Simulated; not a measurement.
# BP (P6_3mc): from the cell to its phonons, part 2 of 2

The cell of BP (P6_3mc) is at rest. What are its phonons? After the zone centre comes a 3×3×2 q mesh on a 12×12×8 k mesh.

DFT LDA, scalar-relativistic, plane waves, PAW; PAW set soft_1.

So far. Step 2 (Zone-centre response): Before it was imposed, the acoustic sum rule was missed by 7.2e-5 eV/Å² and the charge sum rule by 0.0091 e. Small misses are needed for a sound result but don't prove that mesh and cutoff are converged. The lowest optical mode is real, 213 cm⁻¹.

## 3. The dispersion

Stability and thermal properties need the whole zone. Linear response on a 3×3×2 q mesh gives force constants as far as a supercell of that size would, and the tensors from the zone-centre run are typed in so that the long-range dipole term is interpolated apart.

Input file input.yaml:

```yaml
crystal:
  lattice:
    - [3.1583628605, 0.0, 0.0]
    - [-1.5791814302, 2.7352224716, 0.0]
    - [0.0, 0.0, 5.2413757016]
  atoms:
    - { symbol: B, position: [0.6666666667, 0.3333333333, 0.5004742511] }
    - { symbol: B, position: [0.3333333333, 0.6666666667, 0.0004742511] }
    - { symbol: P, position: [0.6666666667, 0.3333333333, 0.8745257489] }
    - { symbol: P, position: [0.3333333333, 0.6666666667, 0.3745257489] }
kpoints:
  mp_grid: { grid: [12, 12, 8] }
hamiltonian:
  xc: lda
  pseudopotentials: { kind: paw, paw: { folder: soft_1 }, xc_functional: pbe }
scf:
  occupations: { method: fixed }
output:
  eigenvalues: true
phonons:
  method: dfpt
  qmesh: [3, 3, 2]
  temperatures: { t_max: 1000, t_step: 50 }
  qpath:
    path:
      - [[0.0, 0.0, 0.0], [0.5, 0.0, 0.0], [0.33333333, 0.33333333, 0.0], [0.0, 0.0, 0.0], [0.0, 0.0, 0.5], [0.5, 0.0, 0.5], [0.33333333, 0.33333333, 0.5], [0.0, 0.0, 0.5]]
      - [[0.5, 0.0, 0.5], [0.5, 0.0, 0.0]]
      - [[0.33333333, 0.33333333, 0.5], [0.33333333, 0.33333333, 0.0]]
    npoints: 10
  non_analytic_term:
    high_frequency_dielectric_tensor: [[8.9812, 0.0, 0.0], [0.0, 8.9812, 0.0], [0.0, 0.0, 9.487]]
    born_effective_charges:
      - { species: B, tensor: [[-0.6614, 0.0, 0.0], [0.0, -0.6614, 0.0], [0.0, 0.0, -0.6672]] }
      - { species: B, tensor: [[-0.6614, 0.0, 0.0], [0.0, -0.6614, 0.0], [0.0, 0.0, -0.6672]] }
      - { species: P, tensor: [[0.6614, 0.0, 0.0], [0.0, 0.6614, 0.0], [0.0, 0.0, 0.6672]] }
      - { species: P, tensor: [[0.6614, 0.0, 0.0], [0.0, 0.6614, 0.0], [0.0, 0.0, 0.6672]] }
    source: "zone-centre run at this cell"
```

Run with:

```sh
$ dft run input.yaml --threads 4 --pin off --max-ram 10240MiB --backend cpu --events-out ev --progress --plain --runs-dir out
```

Numbers of over 12 decimals in the logs are rounded to 6 here.

The log of the run:

```text
Warning: phonons: the dynamical matrix that this run interpolates holds no multipole term above the dipole-dipole one, and a site of this crystal is no centre of inversion, so its interpolated transverse optical and acoustic branches and sound speeds can stay off near Gamma, and the density of states and the thermodynamics with them. What a run solves at a wave vector of phonons.qpoints, Gamma apart, where the deck admits one, is free of this, and under fd what a larger phonons.supercell samples
[...]
Crystal: 4 atoms, lattice volume = 45.279 Å³
Basis set: ecut = 420 eV, 881 PW (Γ), exchange–correlation on 48×48×72 points (8 copies of the dense FFT grid, shifted against one another)
Bands: 12, of which v1, the nominal top of the filled ones, is band 8 counted from 1 (7 counted from 0)
Symmetry: 12 space group operations
k-points: 95 of 1152 (time reversal used)
[...]
SCF iter   1: F=—  HF=-1754.925545 eV  |F-HF|=—  |Δ(HF+E_count)|=         —  Δρ=9.63e-2  dr2=4.70e0  ethr=3.10e-3  ⟨swp⟩=5.0  Hψ=6779  notcnv=0  defer=172
[...]
SCF iter   9: F=-1753.235907 eV  HF=-1753.235907 eV  |F-HF|=0.00e0  |Δ(HF+E_count)|=  1.05e-11  Δρ=2.69e-8  dr2=2.27e-13  ethr=1.00e-12  ⟨swp⟩=10.8  Hψ=8754  notcnv=0
SCF 1 converged in 9 iterations: F = -1753.235907 eV  dr2 = 2.27e-13
[...]
NSCF: frozen V_eff on 95 k-points
[...]
DFPT response loops at q = (0, 0, 0) (fractional): preconditioner auto → Resta (q_TF=auto, 2.294 Å⁻¹)  ε∞=8.7 (no band partly filled); β = 1.00, the filter's whole step (`scf.mixing.beta` (0.50) is not read by the response loops at its default; to damp them type it under 1.00, their step now; it binds the ground state too); Broyden in place of MSR1
[...]
SCF converged after 9 iterations
Free energy (F): -1753.235907 eV
[...]
Internal energy: -1753.235907 eV  (E = F + TS)
E sigma→0 (E₀):  -1753.235907 eV
Fermi energy:    9.785014 eV
[...]
--- Band table (eV; the first three rows and the last of 95) ---
  k-point 0: bands = [... 4 lower, 7.6248, 9.3210, 9.7850, 9.7850, 12.5137, 12.5137, 12.9826, 13.1322]
  k-point 1: bands = [... 4 lower, 7.6810, 8.7435, 9.6457, 9.6457, 12.6426, 12.6426, 13.1654, 13.2357]
  k-point 2: bands = [... 4 lower, 7.8472, 7.8472, 9.3027, 9.3027, 12.9723, 12.9723, 13.2608, 13.5644]
  k-point 94: bands = [... 4 lower, 3.0824, 3.0824, 6.8662, 6.8662, 12.9514, 12.9514, 14.5238, 14.5238]
--- Phonons (Γ-DFPT): 4 representative perturbations + reference (Σ response iterations 12) ---
  ASR residual: 3.853e-6 → 0.000e0 eV/Å²; symmetrization residual: 2.929e-7 eV/Å²
  ASR residual per site (eV/Å²): 3.85e-6 3.85e-6 3.03e-6 3.03e-6
[...]
--- Phonons (arbitrary-q DFPT): 6 irreducible q on the 3×3×2 mesh ---
  q = [0.0000, 0.0000, 0.0000] (star 1, of the zone-centre solve; hermiticity 2.35e-8, symmetrization 6.47e-12): -0.00 -0.00 0.00 213.45 213.45 519.45 774.70 779.75 779.75 807.08 817.63 817.63
  q = [0.0000, 0.0000, -0.5000] (star 1, 4 solved perturbations in 902 linear systems a pass and spin channel, the states on 320 of 1152 k-point pairs; hermiticity 4.03e-6, symmetrization 1.77e-6): 169.46 169.46 169.46 169.46 360.96 360.96 796.17 796.17 796.17 796.17 800.21 800.21
  q = [0.0000, 0.3333, 0.0000] (star 6, 12 solved perturbations on 624 of 1152 k-point pairs; hermiticity 3.53e-8, symmetrization 3.72e-8): 204.82 247.54 289.63 391.86 425.11 462.72 702.64 736.31 759.52 783.31 789.69 817.59
[...]
sum rule: each row above includes the acoustic sum rule's correction from the zone centre's row sums; it moved no ω² by more than (0.31 cm⁻¹)²
  mesh force constants: q→R imaginary residual 1.37e-16; ASR residual 3.853e-6 → 0.000e0 eV/Å²; symmetrization residual 3.197e-14 eV/Å²
  interpolated dispersion: 94 rows × 12 modes
  density of states and harmonic sums: on the 24×24×12 q-mesh, interpolated from the force constants of a 3×3×2 supercell (with the dipole–dipole term of supplied tensors)
  largest difference from the sums on the solved wave vectors: F 2.29e-2 eV, S 3.72e-5 and C_V 1.43e-5 eV/K
  zero-point energy: 0.410150 eV/cell   skipped modes (ω ≤ 0): 3   left out of the sums: 3.62e-5 of the cell's modes: C_V's classical limit lies that fraction below 3 k_B per atom; for a crystal, a wire or a layer, F and S can be off by more, and a phonons.interpolated_qmesh denser along its periods is the remedy for the sampling
```

Run time: 2.3 min. Hardware: 4 threads of Intel Xeon Platinum 8488C (Sapphire Rapids), shared host; peak memory 1.2 GiB; 8.7 min of CPU time.

This step gave:

```
sum-rule residual before enforcement                       : 3.85e-6 eV/Å²
lowest frequency on the path                               : 0 cm⁻¹
highest frequency on the path or at a solved wavevector    : 825.7 cm⁻¹
mean frequency                                             : 551.3 cm⁻¹
Debye temperature (second moment)                          : 1107 K
logarithmic mean frequency                                 : 496.4 cm⁻¹
lowest mode on the q mesh (acoustic modes at Γ apart)      : 169.5 cm⁻¹
zero-point energy per atom                                 : 102.5 meV
heat capacity at 300 K                                     : 14.5 J/(mol atoms K)
vibrational entropy at 300 K                               : 9.923 J/(mol atoms K)
edges of the widest gap between branches, on path and mesh : 519.4, 679.1 cm⁻¹
```

Frequencies (cm⁻¹) solved at each irreducible wavevector; negative means imaginary. Frequencies by wavevector, by row:

| q in reciprocal lattice units | star | mode 1 | mode 2 | mode 3 | mode 4 | mode 10 | mode 11 | mode 12 |
| --- | --- | --- | --- | --- | --- | --- | --- | --- |
| 0 0 0 | 1 | 0 | 0 | 0 | 213.4 | 807.1 | 817.6 | 817.6 |
| 0 0 -0.5 | 1 | 169.5 | 169.5 | 169.5 | 169.5 | 796.2 | 800.2 | 800.2 |
| 0 0.3333 0 | 6 | 204.8 | 247.5 | 289.6 | 391.9 | 783.3 | 789.7 | 817.6 |
| 0 0.3333 -0.5 | 6 | 260.6 | 260.6 | 298.4 | 298.4 | 755.2 | 801.3 | 801.3 |
| 0.3333 0.3333 0 | 2 | 362.5 | 362.5 | 375.7 | 420 | 761.8 | 770.3 | 810.5 |
| 0.3333 0.3333 -0.5 | 2 | 281.2 | 281.2 | 408 | 408 | 746.1 | 783.6 | 783.6 |

Interpolated from a 3×3×2 q mesh, with the LO-TO term (at Γ the limit along the path; where Γ stands inside the path, tables give the limit on arrival). Phonon branches along the path, in cm⁻¹:

| point | branch 1 | branch 2 | branch 3 | branch 4 | branch 9 | branch 10 | branch 11 | branch 12 |
| --- | --- | --- | --- | --- | --- | --- | --- | --- |
| Γ | 0 | 0 | 0 | 214 | 780 | 807 | 818 | 826 |
| halfway | 178 | 197 | 271 | 318 | 775 | 794 | 800 | 818 |
| M | 219 | 302 | 303 | 400 | 736 | 773 | 774 | 816 |
| halfway | 289 | 322 | 358 | 392 | 749 | 771 | 774 | 811 |
| K | 362 | 362 | 376 | 420 | 762 | 762 | 770 | 810 |
| halfway | 223 | 226 | 306 | 337 | 779 | 780 | 802 | 810 |
| Γ | 0 | 0 | 0 | 214 | 780 | 807 | 818 | 826 |
| halfway | 97 | 97 | 194 | 205 | 784 | 811 | 811 | 811 |
| A | 170 | 170 | 170 | 170 | 796 | 796 | 800 | 800 |
| halfway | 241 | 241 | 295 | 295 | 768 | 768 | 806 | 806 |
| L | 272 | 272 | 293 | 293 | 744 | 744 | 791 | 791 |
| halfway | 280 | 280 | 345 | 345 | 747 | 747 | 786 | 786 |
| H | 281 | 281 | 408 | 408 | 746 | 746 | 784 | 784 |
| halfway | 275 | 275 | 296 | 296 | 763 | 763 | 802 | 802 |
| A | 170 | 170 | 170 | 170 | 796 | 796 | 800 | 800 |
| jump to L | 272 | 272 | 293 | 293 | 744 | 744 | 791 | 791 |
| halfway | 237 | 288 | 296 | 349 | 741 | 765 | 776 | 809 |
| M | 219 | 302 | 303 | 400 | 736 | 773 | 774 | 816 |
| jump to H | 281 | 281 | 408 | 408 | 746 | 746 | 784 | 784 |
| halfway | 314 | 314 | 386 | 425 | 756 | 756 | 772 | 802 |
| K | 362 | 362 | 376 | 420 | 762 | 762 | 770 | 810 |

Tetrahedra on a 24×24×12 mesh, mean over bins of 10 cm-1. Interpolated from a 3×3×2 q mesh. Table of phonon density of states by wavenumber; read off at these points:

| wavenumber (cm⁻¹) | phonon density of states (1/cm⁻¹/cell) |
| --- | --- |
| 5 | 0 |
| 25 | 4.0e-5 |
| 45 | 1.7e-4 |
| 75 | 5.6e-4 |
| 95 | 9.4e-4 |
| 115 | 0.00147 |
| 135 | 0.0022 |
| 165 | 0.00385 |
| 185 | 0.00548 |
| 205 | 0.00859 |
| 225 | 0.0151 |
| 245 | 0.0181 |
| 275 | 0.0310 |
| 285 | 0.0336 |
| 295 | 0.0306 |
| 315 | 0.0214 |
| 335 | 0.0173 |
| 355 | 0.0158 |
| 385 | 0.0145 |
| 405 | 0.0126 |
| 425 | 0.00893 |
| 445 | 0.0123 |
| 465 | 0.0291 |
| 475 | 0.0282 |
| 495 | 0.0140 |
| 515 | 0.00106 |
| 535 | 0 |
| 555 | 0 |
| 585 | 0 |
| 605 | 0 |
| 625 | 0 |
| 645 | 0 |
| 665 | 0 |
| 695 | 0.0123 |
| 715 | 0.0294 |
| 735 | 0.0347 |
| 755 | 0.0593 |
| 775 | 0.0714 |
| 785 | 0.0536 |
| 805 | 0.0729 |
| 825 | 0.00192 |

Phonopy on the run's constants, 21x21x11 mesh, Gaussian sigma 6.2 cm-1. Interpolated from a 3×3×2 q mesh. Table of partial phonon density of states by wavenumber; read off at these points; values in 1/cm⁻¹/cell:

| wavenumber (cm⁻¹) | B | P |
| --- | --- | --- |
| 0.0 | 1.0e-5 | 2.8e-5 |
| 25.0 | 4.0e-6 | 1.8e-5 |
| 50.0 | 5.0e-5 | 1.4e-4 |
| 75.0 | 1.6e-4 | 4.6e-4 |
| 100.0 | 2.4e-4 | 7.0e-4 |
| 125.0 | 4.5e-4 | 0.00133 |
| 150.0 | 7.9e-4 | 0.00239 |
| 175.0 | 0.00127 | 0.00399 |
| 200.0 | 0.00186 | 0.00603 |
| 225.0 | 0.00349 | 0.0119 |
| 250.0 | 0.00430 | 0.0155 |
| 275.0 | 0.00640 | 0.0251 |
| 279.9 | 0.00664 | 0.0264 |
| 300.0 | 0.00543 | 0.0229 |
| 325.0 | 0.00326 | 0.0149 |
| 350.0 | 0.00259 | 0.0129 |
| 375.0 | 0.00229 | 0.0128 |
| 400.0 | 0.00184 | 0.0119 |
| 425.0 | 0.00134 | 0.00913 |
| 450.0 | 0.00125 | 0.0142 |
| 471.4 | 0.00118 | 0.0261 |
| 475.0 | 0.00106 | 0.0255 |
| 500.0 | 2.3e-4 | 0.0112 |
| 525.0 | 2.0e-6 | 2.4e-4 |
| 550.0 | 0 | 0 |
| 575.0 | 0 | 0 |
| 600.0 | 0 | 0 |
| 625.0 | 0 | 0 |
| 650.0 | 0 | 0 |
| 675.0 | 0.00112 | 6.2e-5 |
| 700.0 | 0.0168 | 0.00157 |
| 725.0 | 0.0284 | 0.00540 |
| 750.0 | 0.0484 | 0.00954 |
| 775.0 | 0.0530 | 0.0107 |
| 800.0 | 0.0511 | 0.00944 |
| 805.1 | 0.0542 | 0.0101 |
| 825.0 | 0.00704 | 0.00155 |
| 850.0 | 0 | 0 |

Harmonic thermodynamic functions per atom, from the density of states. Interpolated from a 3×3×2 q mesh. Thermodynamic functions, by row:

| T (K) | F_vib (meV/atom) | S (J/mol-atom/K) | C_V (J/mol-atom/K) |
| --- | --- | --- | --- |
| 0 | 102.5 | 0 | 0 |
| 50 | 102.5 | 0.102 | 0.378 |
| 100 | 102.3 | 1.047 | 2.949 |
| 200 | 99.24 | 5.091 | 9.372 |
| 300 | 91.47 | 9.923 | 14.5 |
| 400 | 78.74 | 14.59 | 17.85 |
| 500 | 61.38 | 18.81 | 19.93 |
| 600 | 39.9 | 22.57 | 21.26 |
| 700 | 14.73 | 25.92 | 22.14 |
| 800 | -13.71 | 28.92 | 22.74 |
| 900 | -45.11 | 31.62 | 23.18 |
| 1000 | -79.18 | 34.08 | 23.49 |

Harmonic mean-square displacement, third of the trace. Interpolated from a 3×3×2 q mesh. Mean square displacements, by row:

| T (K) | B1 U_eq (Å²) | B2 U_eq (Å²) | P3 U_eq (Å²) | P4 U_eq (Å²) |
| --- | --- | --- | --- | --- |
| 0 | 0.00263 | 0.00263 | 0.00158 | 0.00158 |
| 100 | 0.00273 | 0.00273 | 0.0017 | 0.0017 |
| 300 | 0.00365 | 0.00365 | 0.00278 | 0.00278 |
| 600 | 0.00577 | 0.00577 | 0.00496 | 0.00496 |

Symmetry leaves 6 wavevectors to solve. The lowest mode among them, the acoustic zeros apart, lies at q = (0, 0, -0.5) and is real, 169 cm⁻¹.

## 4. Another isotope

An isotope changes the mass and not the force constants, so no new electronic calculation is needed; the shifts show which modes move this element.

The same force constants with the mass of B changed from 10.810 to 10.013 u (phonopy, no LO-TO term). Both lists are sorted by frequency; levels can cross, so a row need not hold one and the same mode. Modes under 3 cm⁻¹ are left out. Isotope shifts, by row, the first 40 of 45 rows:

| q | rank | natural mass (cm⁻¹) | changed mass (cm⁻¹) |
| --- | --- | --- | --- |
| 0 0 0 | 4 | 213.4 | 215.3 |
| 0 0 0 | 5 | 213.4 | 215.3 |
| 0 0 0 | 6 | 519.5 | 519.5 |
| 0 0 0 | 7 | 774.7 | 803.1 |
| 0 0 0 | 8 | 779.8 | 803.1 |
| 0 0 0 | 9 | 779.8 | 804.9 |
| 0 0 0 | 10 | 807.1 | 830.5 |
| 0 0 0 | 11 | 817.6 | 841.4 |
| 0 0 0 | 12 | 817.6 | 841.4 |
| 0 0 -0.5 | 1 | 169.5 | 171 |
| 0 0 -0.5 | 2 | 169.5 | 171 |
| 0 0 -0.5 | 3 | 169.5 | 171 |
| 0 0 -0.5 | 4 | 169.5 | 171 |
| 0 0 -0.5 | 5 | 361 | 363.4 |
| 0 0 -0.5 | 6 | 361 | 363.4 |
| 0 0 -0.5 | 7 | 796.2 | 819.8 |
| 0 0 -0.5 | 8 | 796.2 | 819.8 |
| 0 0 -0.5 | 9 | 796.2 | 819.8 |
| 0 0 -0.5 | 10 | 796.2 | 819.8 |
| 0 0 -0.5 | 11 | 800.2 | 825.9 |
| 0 0 -0.5 | 12 | 800.2 | 825.9 |
| 0 0.3333 0 | 1 | 204.8 | 206.6 |
| 0 0.3333 0 | 2 | 247.5 | 249.5 |
| 0 0.3333 0 | 3 | 289.6 | 291.8 |
| 0 0.3333 0 | 4 | 391.9 | 394.1 |
| 0 0.3333 0 | 5 | 425.1 | 427.1 |
| 0 0.3333 0 | 6 | 462.7 | 462.8 |
| 0 0.3333 0 | 7 | 702.6 | 729.4 |
| 0 0.3333 0 | 8 | 736.3 | 759.4 |
| 0 0.3333 0 | 9 | 759.5 | 783.8 |
| 0 0.3333 0 | 10 | 783.3 | 806.9 |
| 0 0.3333 0 | 11 | 789.7 | 816 |
| 0 0.3333 0 | 12 | 817.6 | 845.3 |
| 0 0.3333 -0.5 | 1 | 260.6 | 262.6 |
| 0 0.3333 -0.5 | 2 | 260.6 | 262.6 |
| 0 0.3333 -0.5 | 3 | 298.4 | 300.5 |
| 0 0.3333 -0.5 | 4 | 298.4 | 300.5 |
| 0 0.3333 -0.5 | 5 | 461.4 | 462.9 |
| 0 0.3333 -0.5 | 6 | 461.4 | 462.9 |
| 0 0.3333 -0.5 | 7 | 743.2 | 767.3 |

A mode of this element alone would shift by +3.90 %. The highest zone-centre frequency without the field goes from 817.6 to 841.4 cm⁻¹ (+2.9 %). The product of the frequency ratios over all optical modes at Γ is 1.223; the product rule, (m/m′)^(3k/2) (M′/M)^(3/2) with k = 2 such atoms and M the mass of the cell, gives 1.222.

## 5. What came out

```
space group (within 0.01 Å)                             : P6_3mc
volume per atom                                         : 11.3 Å³
gap on the k-mesh                                       : 0.785 eV
highest optical mode at the zone centre (no LO-TO term) : 818 cm⁻¹
top of the zone-centre spectrum with the field          : 826 cm⁻¹
lowest optical zone-centre mode                         : 213 cm⁻¹
mean high-frequency dielectric constant                 : 9.15
mean static dielectric constant                         : 9.33
largest Born charge (third of the trace)                : -0.663 e
lowest mode on the q mesh (acoustic modes at Γ apart)   : 169 cm⁻¹
highest frequency on the path or at a solved wavevector : 826 cm⁻¹
zero-point energy per atom                              : 103 meV
heat capacity at 300 K                                  : 14.5 J/(mol atoms K)
vibrational entropy at 300 K                            : 9.92 J/(mol atoms K)
Debye temperature (second moment)                       : 1107 K
imaginary modes on the 3×3×2 q mesh                     : none
```

**Reading.** The structure is a minimum as far as tested: no mode is imaginary at the 6 irreducible wavevectors of the 3×3×2 mesh, and the softest away from the acoustic zeros lies at 169 cm⁻¹. Without the field, the optical modes at Γ span 213 to 818 cm⁻¹. The highest mode in this list at Γ, 817.6 cm⁻¹, is mostly motion of B (74 % of the kinetic energy). With the macroscopic field of the longitudinal modes the top of the zone-centre spectrum lies at 826 cm⁻¹, against 818 cm⁻¹ without it. Lattice motion raises the mean dielectric constant from 9.150 to 9.330. The strongest infrared line is at 818 cm⁻¹. Averaged over orientations, the strongest Raman line at 532 nm and 300 K is at 807 cm⁻¹, among the modes without the field; their longitudinal partners can be Raman active too. The tensors are the static, non-resonant ones, while 532 nm light (2.33 eV) lies above the computed gap. On the path and the mesh, the widest gap between branches runs from 519 to 679 cm⁻¹. The program warns that the interpolation holds no quadrupole term, so branches close to Γ can be off in this crystal. The PAW files were made for PBE and serve the other functionals too. These are harmonic frequencies at zero temperature: anharmonic shifts, linewidths and thermal expansion are left out.

[Logs are printed without paths, hosts, clocks, repeated set-up lines and the standing remarks that a program may print on its own settings, such as how far it seeks lower states.]

[Hosts, paths, dates, database ids (printed as entryN), source tags and the programs' standing remarks are cut or masked in the printed files.]
